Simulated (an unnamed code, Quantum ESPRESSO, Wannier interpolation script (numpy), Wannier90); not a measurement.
# Berry curvature and Hall response of CrTe2, part 2 of 3

Wanted: a Wannier model of CrTe2 with spin–orbit coupling, checked against the run, and its Hall response.

Quantum ESPRESSO and Wannier90; PBE with U = 3.5 eV on Cr, plane waves, spinors with spin–orbit coupling; Wannier interpolation.

So far. Step 2 (SCF on spinors): The run ends ferromagnetic, in the typed pattern.

### 7. Check of the interpolation

Level of this step: PBE+U plane-wave DFT on spinors with spin-orbit coupling, PseudoDojo norm-conserving fully relativistic potentials; Wannier interpolation (Wannier90).

Before any sum the model is held against the path.

w.win

```
(the same file with)
geninterp = true
```

Launch:

```console
> OMP_NUM_THREADS=1 postw90.x w > geninterp.out
```

The log of the run:

```text
[excerpt: banners, tables of k-points and intermediate centres left out]
                                    SYSTEM
                                    ------
                              Lattice Vectors (Ang)
                    a_1     3.863260   0.000000   0.000000
                    a_2    -1.931630   3.345681   0.000000
                    a_3     0.000000   0.000000   6.199553
                   Unit Cell Volume:      80.13068  (Ang^3)
                        Reciprocal-Space Vectors (Ang^-1)
                    b_1     1.626395   0.938999  -0.000000
                    b_2     0.000000   1.877999   0.000000
                    b_3     0.000000  -0.000000   1.013490
 *----------------------------------------------------------------------------*
 |   Site       Fractional Coordinate          Cartesian Coordinate (Ang)     |
 +----------------------------------------------------------------------------+
 | cr   1   0.00000   0.00000   0.50000   |    0.00000   0.00000   3.09978    |
 | te   1   0.33333   0.66667   0.25212   |   -0.00000   2.23045   1.56306    |
 | te   2   0.66667   0.33333   0.74788   |    1.93163   1.11523   4.63649    |
 *----------------------------------------------------------------------------*
 *-------------------------------- POSTW90 -----------------------------------*
 |  Number of Wannier Functions               :                28             |
 |  Number of electrons per state             :                 1             |
 |  Scissor shift applied to conduction bands :             0.000             |
 |  Number of valence bands                   :       not defined             |
 |  Fermi energy (eV)                         :             0.000             |
 |  Output verbosity (1=low, 5=high)          :                 1             |
[... cut ...]
 *----------------------------------------------------------------------------*
 *----------------------------------------------------------------------------*
 *------------------------Generic Band Interpolation--------------------------*
 |  Compute Properties at given k-points      :                 T             |
 |  Calculate band gradients                  :                 F             |
 |  Write data into a single file             :                 T             |
 *----------------------------------------------------------------------------*
 *---------------------------------- K-MESH ----------------------------------*
 +----------------------------------------------------------------------------+
 |                    Distance to Nearest-Neighbour Shells                    |
 |                    ------------------------------------                    |
 |          Shell             Distance (Ang^-1)          Multiplicity         |
 |          -----             -----------------          ------------         |
 +----------------------------------------------------------------------------+
 | The b-vectors are chosen automatically                                     |
 | The following shells are used:                       1,  2                 |
 +----------------------------------------------------------------------------+
 |                        Shell   # Nearest-Neighbours                        |
 |                        -----   --------------------                        |
 |                          1               2                                 |
 |                          2               6                                 |
 +----------------------------------------------------------------------------+
 | Completeness relation is fully satisfied [Eq. (B1), PRB 56, 12847 (1997)]  |
 +----------------------------------------------------------------------------+
 |                  b_k Vectors (Ang^-1) and Weights (Ang^2)                  |
 |                  ----------------------------------------                  |
 |            No.         b_k(x)      b_k(y)      b_k(z)        w_b           |
 |            ---        --------------------------------     --------        |
 +----------------------------------------------------------------------------+
 |                           b_k Directions (Ang^-1)                          |
 |                           -----------------------                          |
 |            No.           x           y           z                         |
 |            ---        --------------------------------                     |
 +----------------------------------------------------------------------------+
 Reading restart information from file w.chk :
 written on   at 20:29:35 ... done
 *---------------------------------------------------------------------------*
 |                      Generic Band Interpolation routines                  |
 *---------------------------------------------------------------------------*
 |                                All done.                                  |
 *---------------------------------------------------------------------------*
 *===========================================================================*
 *===========================================================================*
 All done: postw90 exiting
```

Wannier model against the run's bands. The electronic bands at the labelled points (eV, zero at the Fermi level; # counts the bands kept):

```
  point    #10    #11    #12    #13    #14    #15   #16   #17
      Γ   0.33   0.47   1.30   1.56   1.60   1.80  2.18  2.71
halfway  -1.18  -1.05  -0.28  -0.08   0.21   0.41  2.19  2.60
      M  -2.05  -1.52  -1.35  -1.26  -1.12  -0.70  1.27  2.59
halfway  -2.18  -2.15  -1.61  -1.38  -1.29  -0.70  1.19  1.48
      K  -2.25  -2.08  -1.84  -1.72  -1.15  -1.05  0.76  0.85
halfway  -1.46  -1.32  -1.10  -0.53   0.22   1.07  1.48  2.31
      Γ   0.33   0.47   1.30   1.56   1.60   1.80  2.18  2.71
halfway  -0.28   0.03   0.86   0.87   1.15   1.41  2.38  2.92
      A  -0.66  -0.51   0.36   0.65   1.01   1.29  2.54  3.09
halfway  -1.02  -0.71  -0.64  -0.33  -0.11   0.33  1.18  2.17
      L  -1.35  -1.11  -0.98  -0.92  -0.32  -0.23  1.78  2.14
```

The same for DFT:

```
point    #10    #11    #12    #13    #14    #15   #16   #17
    Γ   0.33   0.47   1.30   1.56   1.60   1.80  2.16  2.68
    M  -2.05  -1.52  -1.35  -1.26  -1.12  -0.70  1.27  2.58
    K  -2.01  -1.93  -1.78  -1.59  -0.96  -0.90  0.70  0.76
    Γ   0.33   0.47   1.30   1.56   1.60   1.80  2.16  2.68
    A  -0.64  -0.51   0.35   0.64   1.00   1.29  2.53  3.09
    L  -1.27  -1.08  -1.00  -0.94  -0.38  -0.29  1.79  2.17
```

Read from the output:

```
miss along the path near the Fermi energy, r.m.s.  : 0.0595 eV
miss along the path near the Fermi energy, largest : 0.2911 eV
```

### 8. Hall conductivity by postw90

postw90 sums the same curvature point by point at zero temperature, here on a coarse mesh as a check of size and sign.

w.win

```
(the same file with)
berry = true
berry_task = ahc
berry_kmesh = 24 24 18
berry_curv_adpt_kmesh = 3
berry_curv_adpt_kmesh_thresh = 200
fermi_energy_min = 8.8807
fermi_energy_max = 10.8807
fermi_energy_step = 0.1
```

Launch:

```console
> OMP_NUM_THREADS=1 mpirun -n 4 postw90.x w > ahc.out
```

The log of the run:

```text
[excerpt: banners, tables of k-points and intermediate centres left out]
                                    SYSTEM
                                    ------
                              Lattice Vectors (Ang)
                    a_1     3.863260   0.000000   0.000000
                    a_2    -1.931630   3.345681   0.000000
                    a_3     0.000000   0.000000   6.199553
                   Unit Cell Volume:      80.13068  (Ang^3)
                        Reciprocal-Space Vectors (Ang^-1)
                    b_1     1.626395   0.938999  -0.000000
                    b_2     0.000000   1.877999   0.000000
                    b_3     0.000000  -0.000000   1.013490
 *----------------------------------------------------------------------------*
 |   Site       Fractional Coordinate          Cartesian Coordinate (Ang)     |
 +----------------------------------------------------------------------------+
 | cr   1   0.00000   0.00000   0.50000   |    0.00000   0.00000   3.09978    |
 | te   1   0.33333   0.66667   0.25212   |   -0.00000   2.23045   1.56306    |
 | te   2   0.66667   0.33333   0.74788   |    1.93163   1.11523   4.63649    |
 *----------------------------------------------------------------------------*
 *-------------------------------- POSTW90 -----------------------------------*
 |  Number of Wannier Functions               :                28             |
 |  Number of electrons per state             :                 1             |
 |  Scissor shift applied to conduction bands :             0.000             |
 |  Number of valence bands                   :       not defined             |
 |  Fermi energy     :      21 steps from    8.881 to   10.881 eV             |
 |  Output verbosity (1=low, 5=high)          :                 1             |
[... cut ...]
 ==========    -4.5640    34.9008    36.2314
 Fermi energy (ev):    9.8807
  Points triggering refinement:    6( 0.06%)
 AHC (S/cm)       x          y          z
 ==========   -12.9054    13.2636    -3.0992
 Fermi energy (ev):    9.9807
  Points triggering refinement:   13( 0.13%)
 AHC (S/cm)       x          y          z
 ==========     2.3509    -6.6419   -82.2151
 Fermi energy (ev):   10.0807
  Points triggering refinement:    8( 0.08%)
 AHC (S/cm)       x          y          z
 ==========     1.5698    -3.3290   -38.1046
 Fermi energy (ev):   10.1807
  Points triggering refinement:   11( 0.11%)
 AHC (S/cm)       x          y          z
 ==========   -13.4638   -41.8064   -26.3967
 Fermi energy (ev):   10.2807
  Points triggering refinement:    6( 0.06%)
 AHC (S/cm)       x          y          z
 ==========    -5.7942     8.5120   -85.5812
 Fermi energy (ev):   10.3807
  Points triggering refinement:   13( 0.13%)
 AHC (S/cm)       x          y          z
 ==========     7.7351    24.3314   -36.7796
 Fermi energy (ev):   10.4807
  Points triggering refinement:    1( 0.01%)
 AHC (S/cm)       x          y          z
 ==========    22.6591    10.4741   -18.9455
 Fermi energy (ev):   10.5807
  Points triggering refinement:   13( 0.13%)
 AHC (S/cm)       x          y          z
 ==========    28.6330    23.6657    30.9042
 Fermi energy (ev):   10.6807
  Points triggering refinement:   13( 0.13%)
 AHC (S/cm)       x          y          z
 ==========    -3.3914     0.5052    59.2859
 Fermi energy (ev):   10.7807
  Points triggering refinement:   19( 0.18%)
 AHC (S/cm)       x          y          z
 ==========     1.2378    -5.4921   -28.0127
 Fermi energy (ev):   10.8807
  Points triggering refinement:   11( 0.11%)
 AHC (S/cm)       x          y          z
 ==========     8.7959    12.9527   -80.3717
 *===========================================================================*
 *===========================================================================*
 All done: postw90 exiting
```

T = 0 K, mesh [24, 24, 18]. The anomalous Hall conductivity by shift of the Fermi energy, zero at the Fermi energy typed for the model:

```
shift of the Fermi energy (eV)  yz (S/cm)  zx (S/cm)  xy (S/cm)
                        -1.000      -62.4       -144        323
                        -0.900       -104       -113         33
                        -0.800      -44.3       52.7      -81.4
                        -0.700        0.5       18.1      -55.1
                        -0.600       -2.9         79        132
                        -0.500       10.3        240        164
                        -0.400        7.4       49.9        122
                        -0.300       20.5       59.3        144
                        -0.200       25.9       44.7       51.8
                        -0.100       -4.6       34.9       36.2
                         0.000      -12.9       13.3       -3.1
                         0.100        2.4       -6.6      -82.2
                         0.200        1.6       -3.3      -38.1
                         0.300      -13.5      -41.8      -26.4
                         0.400       -5.8        8.5      -85.6
                         0.500        7.7       24.3      -36.8
                         0.600       22.7       10.5      -18.9
                         0.700       28.6       23.7       30.9
                         0.800       -3.4        0.5       59.3
                         0.900        1.2       -5.5        -28
                         1.000        8.8         13      -80.4
```

The scan is centred on the Fermi energy typed for the model. At zero temperature and on this coarse mesh it is a rough check.

### 9. Interpolation on dense meshes

The Berry curvature peaks sharply where spin–orbit coupling splits states near the Fermi energy, so the sum is repeated on finer meshes, and a temperature smooths the occupation step.

A script takes Wannier90's subspace and gauge as they are, with no iterations of its own, and reads the exact spin matrices. Pairs of states closer than 0.02 eV are damped in the spin and orbital sums (the key broadening serves the optics alone). Meshes are rounded to multiples of the Wannier mesh, and the results are averaged over the point group, which imposes its zeros and equalities. Vectors are given as (σ_yz, σ_zx, σ_xy). The axis is that of the majority spin, which the programs print as a positive magnetization (up less down electrons); the magnetic moment of electrons points against their spin, so papers that count along it give the other sign.

berry.in

```
seed = w
model = wannier90
reduce_mesh = true
fermi_energy = 9.88073
temperature = 200
threads = 4
electrons = 18
moments = 0.000 0.000 3.408  -0.000 0.000 -0.270  -0.000 0.000 -0.270
meshes = 28 28 21  56 56 42  84 84 63
outer_window = -2.56 20.99
frozen_window = -2.56 11.88
broadening = 0.2
plane = -0.5 -0.5 -0.0  1 0 0  0 1 0
plane_points = 61
node_window = 0.2
node_mesh = 14
```

Launch:

```console
> python berry.py berry.in
```

The log of the run:

```text
Wannier interpolation of Berry-phase quantities

 bands 44, functions 28, k-points 48 (4 4 3), neighbours 8
 states in the outer window: 38 to 43; frozen: 19 to 21
 subspace: Omega_I = 37.6952 A^2 [...]; least singular value of the projections 2.89e-01; [...]; share on the trial orbitals 0.9674
 total spread 52.3388 A^2
   n      centre (A)                     spread (A^2)
   1    0.0000    0.0000    3.0979     3.6047
   2    0.0000    0.0000    3.1289     4.3434
   3    0.0000    0.0000    3.0998     0.7726
   4    0.0000    0.0000    3.0994     0.8917
   5    0.0000    0.0000    3.0998     0.7634
   6    0.0000   -0.0001    3.0999     0.8779
[...]
sums are averaged over 12 operations of the point group (6 with time reversal)
 Fermi level of the model for 18 electrons at 200 K: 9.8779 eV (-3 meV from the typed one)
 model ready after 4 s

 anomalous Hall conductivity at the Fermi level (S/cm)
   mesh            T = 0: yz          zx          xy    |  T: yz          zx          xy       seconds   points summed
   28   28   21          0.0         0.0       -65.9  |         0.0         0.0       -52.9       6.9     16464
   56   56   42          0.0         0.0       -34.5  |         0.0         0.0       -65.6       6.0     13824
   84   84   63          0.0         0.0       -49.6  |         0.0         0.0       -58.6      18.0     43104
 mesh 28 28 21: spin Hall z:xy x:yz y:zx     316.4     -40.8     431.6; orbital     497.3     463.8     715.1; Nernst   0.000   0.000   0.204
 mesh 56 56 42: spin Hall z:xy x:yz y:zx     332.1     -42.8     435.5; orbital     476.0     444.5     723.5; Nernst   0.000   0.000   0.497
 mesh 84 84 63: spin Hall z:xy x:yz y:zx     329.7     -39.4     436.4; orbital     485.9     451.5     725.4; Nernst   0.000   0.000   0.309
 largest part removed by the averaging on the shifted mesh 28 28 21 (noise of model and mesh): ahc 26, shc 55, ohc 10

 at the Fermi level, T = 200 K: states below 18.000, density of states 1.249 /eV a cell
 anomalous Nernst conductivity yz zx xy (A/(m K)):     0.000     0.000     0.309
 plasma energies xx yy zz (eV):    4.487    4.487    2.704
 spin moment of the model (muB):    0.000    0.000    2.831
 orbital moment about the atoms (muB):   0.0000   0.0000   0.0008
 spin Hall conductivity ((hbar/e) S/cm); rows current, columns field
   x      -143.6        0.0        0.0
             0.0      143.6      -39.4
             0.0     -436.4        0.0
   y         0.0      143.6       39.4
           143.6        0.0        0.0
           436.4        0.0        0.0
   z         0.0      329.7        0.0
          -329.7        0.0        0.0
             0.0        0.0        0.0
 orbital (atom-centred) Hall conductivity ((hbar/e) S/cm); rows current, columns field
   x        11.0        0.0        0.0
             0.0      -11.0      451.5
             0.0     -725.4        0.0
   y         0.0      -11.0     -451.5
           -11.0        0.0        0.0
           725.4        0.0        0.0
   z         0.0      485.9        0.0
          -485.9        0.0        0.0
             0.0        0.0        0.0
[...]
curvature map on 61 x 61 points: largest |Omega| x y z (A^2)       32.2       37.2       16.6

 touching points of neighbouring bands within 0.2 eV: 13 found (3 s; the search isn't exhaustive)
    k (fractional)              lower band  E-EF (eV)  Chern number
   0.2343   0.0004   0.1547       16       0.071 line or unresolved
   0.2343  -0.2347  -0.1547       16       0.071 line or unresolved
   0.0004   0.2343  -0.1547       16       0.071 line or unresolved
  -0.2347   0.2343   0.1547       16       0.071 line or unresolved
   0.0004  -0.2347   0.1547       16       0.071 line or unresolved
   0.2192  -0.1330  -0.1709       16       0.191       -1
  -0.2347   0.0004  -0.1547       16       0.071 line or unresolved
  -0.0044  -0.2171   0.4861       17       0.046 line or unresolved
   0.2215  -0.2171  -0.4861       17       0.046 line or unresolved
   0.2215  -0.0044   0.4861       17       0.046 line or unresolved
  -0.2171  -0.0044  -0.4861       17       0.046 line or unresolved
  -0.0044   0.2215  -0.4861       17       0.046 line or unresolved
  -0.2171   0.2215   0.4861       17       0.046 line or unresolved

 done after 40 s
```

Elapsed: 40 s, on 4 threads; peak memory 0.19 GiB.

The model misses the run's bands near the Fermi energy by more than 50 meV r.m.s. or 400 meV, so its sums are not taken as properties.

Read from the output:

```yaml
least_singular_value_of_the_projections: 0.2886
miss_along_the_path_near_the_fermi_energy_r_m_s: 0.0595 eV
miss_along_the_path_near_the_fermi_energy_largest: 0.2911 eV
```

(Part 2 of 3 ends here.)

[Logs and program files are shortened in this print: banners, set-up blocks, solver, clock and traceback lines can be left out without a mark of their own.]

[Logs are printed without paths, hosts, clocks, repeated set-up lines and the standing remarks that a program may print on its own settings, such as how far it seeks lower states.]

[Hosts, paths, dates, database ids (printed as entryN), source tags and the programs' standing remarks are cut or masked in the printed files.]

[Where a cell is said to come from a database of computed structures, the database is the Materials Project.]

[Lattice constants of own cells that a recipe calls measured were typed without a cited source.]

[This study's Quantum ESPRESSO runs used version 7.5.]
